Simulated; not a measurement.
## TePb (Fm-3m): converging the G0W0 gap

Wanted: a G0W0 gap for TePb (Fm-3m) that is converged in bands and cutoff, or an estimate of the limit.

Main program and level: unnamed code; G0W0 on PBE, plane waves, PAW.

**1. The structure**

The structure is cubic, space group Fm-3m (No. 225). The conventional cell has a = 6.462 Å, b = 6.462 Å, c = 6.462 Å, α = 90.00°, β = 90.00°, γ = 90.00°. Nearest to Te lie 6 Pb at 3.23 Å. Nearest to Pb lie 6 Te at 3.23 Å. Farther neighbours and most contacts between anions are not listed.

The cell and positions come from the Crystallography Open Database and are kept as given unless a step says otherwise. Spin-orbit coupling is left out unless a step names it. The default PAW set here is soft_2. Its files were made with PBE.

**2. 71 empty bands, screening to 60 eV**

Now the one-shot GW correction: screening in the RPA, then the self-energy of the levels asked for.

Contents of input.yaml:

```yaml
crystal:
  lattice:
    - [0.0, 3.231, 3.231]
    - [3.231, 0.0, 3.231]
    - [3.231, 3.231, 0.0]
  atoms:
    - { symbol: Te, position: [0.5, 0.5, 0.5] }
    - { symbol: Pb, position: [0.0, 0.0, 0.0] }
kpoints:
  mp_grid: { grid: [4, 4, 4] }
hamiltonian:
  xc: pbe
scf:
  occupations: { method: fixed }
gw:
  n_empty_bands: 71
  ecut_chi: 60
  qp_bands: [v2, c2]
  qp_kpoints: band_edges
  screening: { model: contour_deformation }
```

On the command line:

```sh
$ dft run input.yaml --threads 3 --pin off --max-ram 92160MiB --backend cuda --events-out ev --progress --plain --runs-dir out --devices 1 --max-vram 13GiB  # rebuilt from the run's record
```

Numbers of over 12 decimals in the logs are rounded to 6 here.

What it wrote:

```text
GPUs: using 1 of 1 available (devices: 1).
Engine: dft, x86_64-unknown-linux-gnu
Pseudopotentials: kind: paw
Pseudopotential: Te, paw, valence charge 16, recommended cutoff 420 eV (normal), Te.paw
Pseudopotential: Pb, paw, valence charge 14, recommended cutoff 420 eV (normal), Pb.paw
Functional definition: PBE
  parameter kappa = 0.804
  parameter beta = 0.066725
  exchange = pbe_x(kappa = kappa, mu = beta*pi^2/3)
  correlation = pbe_c(beta = beta)
device memory: the entry about to start is reckoned to put 1.0 GiB on a device that reports 24.8 GiB free (of which the cap on the GPU budget leaves the run 13.0 GiB)
GPU FFT provider: cuFFT
GPU libraries: cuBLAS 13.8.2, cuFFT 12.4.0, cuSOLVER 12.3.4
Crystal: 2 atoms, lattice volume = 67.459 Å³
Basis set: ecut = 420 eV, 1363 PW (Γ)
Bands: 19, of which v1, the nominal top of the filled ones, is band 15 counted from 1 (14 counted from 0)
Symmetry: 48 space group operations
Space group: Fm-3m (ITA 225), of the structure as read, at distance tolerance 4.1e-5 Å
k-points: 8 of 64
Non-local potential: Te, projectors of the file, l = 0: 2, l = 1: 2, l = 2: 2, l = 3: 2
Non-local potential: Pb, projectors of the file, l = 0: 2, l = 1: 2, l = 2: 2, l = 3: 2
PAW form: soft (Blöchl's): semilocal exchange-correlation on the pseudo side does not see the compensation charge
PAW one-centre angular grid: Te, 590 points (default); XC on 64 Gauss nodes
PAW one-centre angular grid: Pb, 590 points (default); XC on 64 Gauss nodes
Initial density: superposition of atomic densities (neutral atoms: chi_scale 0, normalization atom), corrected by the library's trained network
Initial wavefunctions: pseudopotential atomic-orbital guess
GPU buffer pool allocated for 32768 grid points (all kernels)
GPU transforms: local potential and band sums: pruned to the plane-wave sphere, on 30×32×32
Functional: x = pbe(κ = 0.804, μ = 0.219515), c = pbe(β = 0.066725)
SCF iter   1: F=—  HF=-18887.158629 eV  |F-HF|=—  |Δ(HF+E_count)|=         —  Δρ=5.73e-4  dr2=2.01e-4  ethr=1.77e-3  ⟨swp⟩=4.9  Hψ=637  notcnv=0  defer=13
preconditioner: auto → none  [insulator: Δε(μ)=0.728 eV  Ē_g=14.751 eV  n_scr=14 (ndim 8)  ℏωp=20.2 eV  f_vac=0.014  ε∞_Penn≈2.9]
SCF iter   2: F=—  HF=-18887.156821 eV  |F-HF|=—  |Δ(HF+E_count)|=   1.81e-3  Δρ=3.95e-4  dr2=9.84e-5  ethr=6.71e-7  ⟨swp⟩=3.0  Hψ=404  notcnv=0  defer=13
SCF iter   3: F=—  HF=-18887.156834 eV  |F-HF|=—  |Δ(HF+E_count)|=   1.27e-5  Δρ=1.46e-4  dr2=1.11e-5  ethr=3.28e-7  ⟨swp⟩=2.0  Hψ=224  notcnv=0  defer=11
SCF iter   4: F=—  HF=-18887.156851 eV  |F-HF|=—  |Δ(HF+E_count)|=   1.70e-5  Δρ=5.26e-5  dr2=1.45e-6  ethr=3.72e-8  ⟨swp⟩=3.0  Hψ=269  notcnv=0  defer=13
SCF iter   5: F=—  HF=-18887.156852 eV  |F-HF|=—  |Δ(HF+E_count)|=   1.24e-6  Δρ=2.67e-5  dr2=6.28e-7  ethr=4.83e-9  ⟨swp⟩=2.6  Hψ=243  notcnv=0  defer=16
SCF iter   6: F=-18887.156852 eV  HF=-18887.156852 eV  |F-HF|=1.14e-7  |Δ(HF+E_count)|=   1.30e-7  Δρ=1.11e-5  dr2=9.07e-8  ethr=3.33e-10  ⟨swp⟩=5.1  Hψ=730  notcnv=0
SCF 1 converged in 6 iterations: F = -18887.156852 eV  dr2 = 9.07e-8
  greatest PAW one-centre occupation: 0.998 electrons in one spin orbital (limit 2), on the Te atom at site 0 (counted from 0), in its partial waves of l = 2
device memory: the entry about to start is reckoned to put 1.4 GiB on a device that reports 27.2 GiB free (of which the cap on the GPU budget leaves the run 13.0 GiB)
NSCF: frozen V_eff on 8 k-points
the band table was solved once the SCF had ended and its energy, with any forces and stress, was formed, with the checks that follow a solve (912 applications of the Hamiltonian). They found nothing against the state; the energy, forces and stress were not computed again (output.eigenvalues in the input reference)
device memory: the entry about to start is reckoned to put 2.2 GiB on a device that reports 25.7 GiB free (of which the cap on the GPU budget leaves the run 13.0 GiB)
NSCF: frozen V_eff on 8 k-points
G₀W₀ screening: q 1/8
[... further progress lines ...]
device memory: the entry about to start is reckoned to put 0.3 GiB on a device that reports 21.4 GiB free (of which the cap on the GPU budget leaves the run 13.0 GiB)
NSCF: frozen V_eff on 1 k-points
SCF converged after 6 iterations
Free energy (F): -18887.156852 eV
Harris-Foulkes:  -18887.156852 eV  (|F-HF|=1.14e-7)
Internal energy: -18887.156852 eV  (E = F + TS)
E sigma→0 (E₀):  -18887.156852 eV
Fermi energy:    8.702420 eV
--- Per-component energies (eV) ---
  E_band       = -316.612239
  E_kinetic    = 468.336499
  E_local      = -2385.269244  (includes V_loc(G=0)·N_el)
  E_nonlocal   = 39.828284
  E_hartree    = 1254.958915
  E_xc         = -345.567449
  E_vxc        = -237.115506  (∫ρ·V_xc dr)
  E_paw        = -15066.524547  (= ΣΔE_a)
  E_vpaw       = -712.291635  (= ΣTr[D̂ρ^β])
  E_aug_tail   = -0.000145  (compensation charges beyond the density's cutoff)
  E_ewald      = -2852.919164
  E_smearing   = -0.000000  (= −TS)
  E_closure    = 0.000000  (closes the sum)
  Σ components = -18887.156852   (vs F -18887.156852, Δ=0.00e0)
--- Band table (eV; the first three rows and the last of 8) ---
  k-point 0: bands = [... 11 lower, 3.1081, 7.3493, 7.3493, 7.3493, 12.7761, 12.7761, 12.7761, 14.5178]
  k-point 1: bands = [... 11 lower, 1.6917, 7.5128, 7.5128, 8.0447, 10.8218, 11.1516, 11.1516, 14.6605]
  k-point 2: bands = [... 11 lower, 0.1200, 7.8071, 7.8071, 8.7024, 9.4321, 9.9715, 9.9715, 17.0765]
  k-point 7: bands = [... 11 lower, 0.7258, 4.9120, 4.9120, 8.3396, 10.3712, 13.9228, 13.9228, 15.5501]
--- G₀W₀: contour deformation, 7 samples at zero and on the imaginary axis and 1 off it, 64 q-points, 71 empty bands' worth ---
  eigenvalues of the whole cell's RPA ε∞ on this k-mesh (on a slab, of 1 + 4πα/V) = 39.0908, 39.0908, 39.0908; static W/v taken at q = 0 is 0.025581
  bands read: the sum over 86 bands ends inside a degenerate multiplet in 3 slots, whose members it reads at an even weight; the widest, k=1: bands 86 to 87 (counted from 1) at 1/2 each
  gw.qp_kpoints: band_edges: 3 of 8 stored k-points solved, in 1 pass; an edge of the gap read off the rows below is read off those points alone
    valence top: of the k-points left out ik 1 came nearest to being solved in a further pass, in band 15 (counted from 1, as in the quasiparticle table): it holds the edge there only if its correction is more favourable than any solved in that band by at least 0.658 eV; those differ by 0.071 eV
    conduction bottom: of the k-points left out ik 1 came nearest to being solved in a further pass, in band 16 (counted from 1, as in the quasiparticle table): it holds the edge there only if its correction is more favourable than any solved in that band by at least 1.390 eV; those differ by 0.108 eV
    ik  band        ε_KS         Σx   Σc(E_QP)       V_xc       Z   E_QP_lin       E_QP  E_QP is
     2    14      7.8071   -15.6667     1.7852   -13.7664  0.7397     7.6917     7.6920  root
     2    15      8.7024   -15.4124     0.9025   -14.5302  0.7606     8.7227     8.7227  root
     2    16      9.4321    -8.0441    -3.1534   -11.3153  0.7740     9.5502     9.5499  root
     2    17      9.9715    -8.4711    -3.0751   -11.6870  0.7668    10.1127    10.1123  root
     5    14      7.6159   -15.1905     1.7161   -13.3492  0.7376     7.4903     7.4907  root
     5    15      8.0764   -14.5116     1.0154   -13.4450  0.7536     8.0251     8.0252  root
     5    16     10.3778    -9.5562    -3.1230   -12.9047  0.7615    10.6047    10.6033  root
     5    17     10.4826    -9.2081    -3.1029   -12.5130  0.7590    10.6859    10.6846  root
     7    14      4.9120   -14.5507     3.0213   -11.3363  0.6731     4.7169     4.7189  root
     7    15      8.3396   -15.7510     1.3591   -14.3615  0.7505     8.3092     8.3092  root
     7    16     10.3712    -8.7103    -3.3005   -12.2213  0.7628    10.5827    10.5816  root
     7    17     13.9228    -7.2188    -4.3699   -11.7456  0.7357    14.0804    14.0796  root
```

Run time: 4.9 s. Hardware: 1 × NVIDIA H100 80GB HBM3 (shared by 6 runs) with 3 threads of AMD EPYC 7R13 (Zen 3), shared host; peak memory 1.1 GiB; 5.4 s of CPU time.

In the SCF lines HF is the Harris–Foulkes energy and dr2 the Hartree energy of the density residual, in eV; the loop may stop once dr2 is under the threshold and the program's other checks hold. Hψ counts applications of the Hamiltonian.

This step gave:

| Quantity | Value |
| --- | --- |
| bands summed | 86 |
| RPA ε∞ on this mesh (eigenvalues) | 39.09, 39.09, 39.09 |
| plane waves in the screening matrix | 65 |
| q-points in the mesh | 64 |
| G0W0 gap on the mesh | 0.8272 eV |
| k of the valence top | 0, 0, -0.5 |
| k of the conduction bottom | 0, 0, -0.5 |
| starting gap on the mesh | 0.7297 eV |
| Z at the valence top | 0.7606 |
| Z at the conduction bottom | 0.7740 |
| least direct G0W0 gap on the computed points | 0.8272 eV |

The gap on the mesh goes from 0.73 eV to 0.83 eV, a correction of +0.10 eV. Between the two edge states, bare exchange in place of the xc potential would open the gap by 4.15 eV, and correlation takes back 4.06 eV.

**3. 201 empty bands, screening to 120 eV**

Another rung: the empty bands reach about as high as the screening cutoff, so the two stay in balance.

Changes to input.yaml since step 2:

```diff
@@ -15,4 +15,4 @@
 gw:
-  n_empty_bands: 71
-  ecut_chi: 60
+  n_empty_bands: 201
+  ecut_chi: 120
   qp_bands: [v2, c2]
```

What it wrote:

```text
GPUs: using 1 of 1 available (devices: 1).
[...]
GPU FFT provider: cuFFT
GPU libraries: cuBLAS 13.8.2, cuFFT 12.4.0, cuSOLVER 12.3.4
Crystal: 2 atoms, lattice volume = 67.459 Å³
Basis set: ecut = 420 eV, 1363 PW (Γ)
Bands: 19, of which v1, the nominal top of the filled ones, is band 15 counted from 1 (14 counted from 0)
Symmetry: 48 space group operations
[...]
k-points: 8 of 64
[...]
GPU buffer pool allocated for 32768 grid points (all kernels)
[...]
SCF iter   1: F=—  HF=-18887.158629 eV  |F-HF|=—  |Δ(HF+E_count)|=         —  Δρ=5.73e-4  dr2=2.01e-4  ethr=1.77e-3  ⟨swp⟩=4.9  Hψ=637  notcnv=0  defer=13
[...]
SCF iter   6: F=-18887.156852 eV  HF=-18887.156852 eV  |F-HF|=1.14e-7  |Δ(HF+E_count)|=   1.30e-7  Δρ=1.11e-5  dr2=9.07e-8  ethr=3.33e-10  ⟨swp⟩=5.1  Hψ=730  notcnv=0
SCF 1 converged in 6 iterations: F = -18887.156852 eV  dr2 = 9.07e-8
[...]
NSCF: frozen V_eff on 8 k-points
[...]
G₀W₀ screening: q 1/8
[... further progress lines ...]
[...]
SCF converged after 6 iterations
Free energy (F): -18887.156852 eV
[...]
Internal energy: -18887.156852 eV  (E = F + TS)
E sigma→0 (E₀):  -18887.156852 eV
Fermi energy:    8.702420 eV
[...]
--- Band table (eV; the first three rows and the last of 8) ---
  k-point 0: bands = [... 11 lower, 3.1081, 7.3493, 7.3493, 7.3493, 12.7761, 12.7761, 12.7761, 14.5178]
  k-point 1: bands = [... 11 lower, 1.6917, 7.5128, 7.5128, 8.0447, 10.8218, 11.1516, 11.1516, 14.6605]
  k-point 2: bands = [... 11 lower, 0.1200, 7.8071, 7.8071, 8.7024, 9.4321, 9.9715, 9.9715, 17.0765]
  k-point 7: bands = [... 11 lower, 0.7258, 4.9120, 4.9120, 8.3396, 10.3712, 13.9228, 13.9228, 15.5501]
[...]
2    14      7.8071   -15.6667     1.4591   -13.7664  0.7371     7.3599     7.3660  root
     2    15      8.7024   -15.4124     0.5389   -14.5302  0.7579     8.3566     8.3591  root
     2    16      9.4321    -8.0441    -3.4093   -11.3153  0.7726     9.2944     9.2941  root
     2    17      9.9715    -8.4711    -3.3368   -11.6870  0.7655     9.8509     9.8506  root
     5    14      7.6159   -15.1905     1.4074   -13.3492  0.7353     7.1758     7.1822  root
     5    15      8.0764   -14.5116     0.6981   -13.4450  0.7513     7.7045     7.7079  root
     5    16     10.3778    -9.5562    -3.4398   -12.9047  0.7597    10.2868    10.2865  root
     5    17     10.4826    -9.2081    -3.3980   -12.5130  0.7573    10.3897    10.3894  root
     7    14      4.9120   -14.5507     2.8128   -11.3363  0.6764     4.5007     4.5104  root
     7    15      8.3396   -15.7510     1.0010   -14.3615  0.7477     7.9475     7.9511  root
     7    16     10.3712    -8.7103    -3.5852   -12.2213  0.7613    10.2971    10.2969  root
     7    17     13.9228    -7.2188    -4.6524   -11.7456  0.7332    13.7975    13.7971  root
```

Elapsed: 7 s, on 1 × NVIDIA H100 80GB HBM3 (shared by 6 runs) with 3 threads; peak memory 1.1 GiB.

Numbers from this step:

| Property | Result |
| --- | --- |
| bands summed | 216 |
| RPA ε∞ on this mesh (eigenvalues) | 39.10, 39.10, 39.10 |
| plane waves in the screening matrix | 181 |
| q-points in the mesh | 64 |
| G0W0 gap on the mesh | 0.9349 eV |
| k of the valence top | 0, 0, -0.5 |
| k of the conduction bottom | 0, 0, -0.5 |
| starting gap on the mesh | 0.7297 eV |
| Z at the valence top | 0.7579 |
| Z at the conduction bottom | 0.7726 |
| least direct G0W0 gap on the computed points | 0.9349 eV |

Against the run with 4×4×4 mesh, 71 empty bands, screening to 60 eV, the gap moves by +0.11 eV.

**4. 433 empty bands, screening to 200 eV**

Changes to input.yaml since step 3:

```diff
@@ -15,4 +15,4 @@
 gw:
-  n_empty_bands: 201
-  ecut_chi: 120
+  n_empty_bands: 433
+  ecut_chi: 200.0
   qp_bands: [v2, c2]
```

What it wrote:

```text
GPUs: using 1 of 1 available (devices: 1).
[...]
GPU FFT provider: cuFFT
GPU libraries: cuBLAS 13.8.2, cuFFT 12.4.0, cuSOLVER 12.3.4
Crystal: 2 atoms, lattice volume = 67.459 Å³
Basis set: ecut = 420 eV, 1363 PW (Γ)
Bands: 19, of which v1, the nominal top of the filled ones, is band 15 counted from 1 (14 counted from 0)
Symmetry: 48 space group operations
[...]
k-points: 8 of 64
[...]
5    16     10.3778    -9.5562    -3.5614   -12.9047  0.7592    10.1660    10.1650  root
     5    17     10.4826    -9.2081    -3.4989   -12.5130  0.7569    10.2894    10.2886  root
     7    14      4.9120   -14.5507     2.7478   -11.3363  0.6728     4.4332     4.4454  root
     7    15      8.3396   -15.7510     0.8607   -14.3615  0.7472     7.8029     7.8108  root
     7    16     10.3712    -8.7103    -3.6852   -12.2213  0.7609    10.1976    10.1970  root
     7    17     13.9228    -7.2188    -4.7466   -11.7456  0.7321    13.7039    13.7029  root
[key lines of the parts left out:]
SCF converged after 6 iterations
Free energy (F): -18887.156852 eV
Fermi energy:    8.702420 eV
```

It took 7 s on 1 × NVIDIA H100 80GB HBM3 (shared by 6 runs) with 3 threads; peak memory 1.4 GiB.

Numbers from this step:

| Item | Value |
| --- | --- |
| bands summed | 448 |
| RPA ε∞ on this mesh (eigenvalues) | 39.06, 39.06, 39.06 |
| plane waves in the screening matrix | 411 |
| G0W0 gap on the mesh | 1.019 eV |
| k of the valence top | 0, 0, -0.5 |
| k of the conduction bottom | 0, 0, -0.5 |
| starting gap on the mesh | 0.7297 eV |
| least direct G0W0 gap on the computed points | 1.019 eV |

Against the run with 4×4×4 mesh, 201 empty bands, screening to 120 eV, the gap moves by +0.08 eV.

[end of part 1 of 2]

[Paths, hosts, dates, memory and timing lines, banners, echoed tables and standing remarks are left out of the program output.]

[Logs are printed without paths, hosts, clocks, repeated set-up lines and the standing remarks that a program may print on its own settings, such as how far it seeks lower states.]

[Runs of the session that timed out or met a known fault of the program may be left out.]

[Cells called generated may have been cut or substituted from an entry of the Crystallography Open Database or the Materials Project.]

[Hosts, paths, dates, database ids (printed as entryN), source tags and the programs' standing remarks are cut or masked in the printed files.]
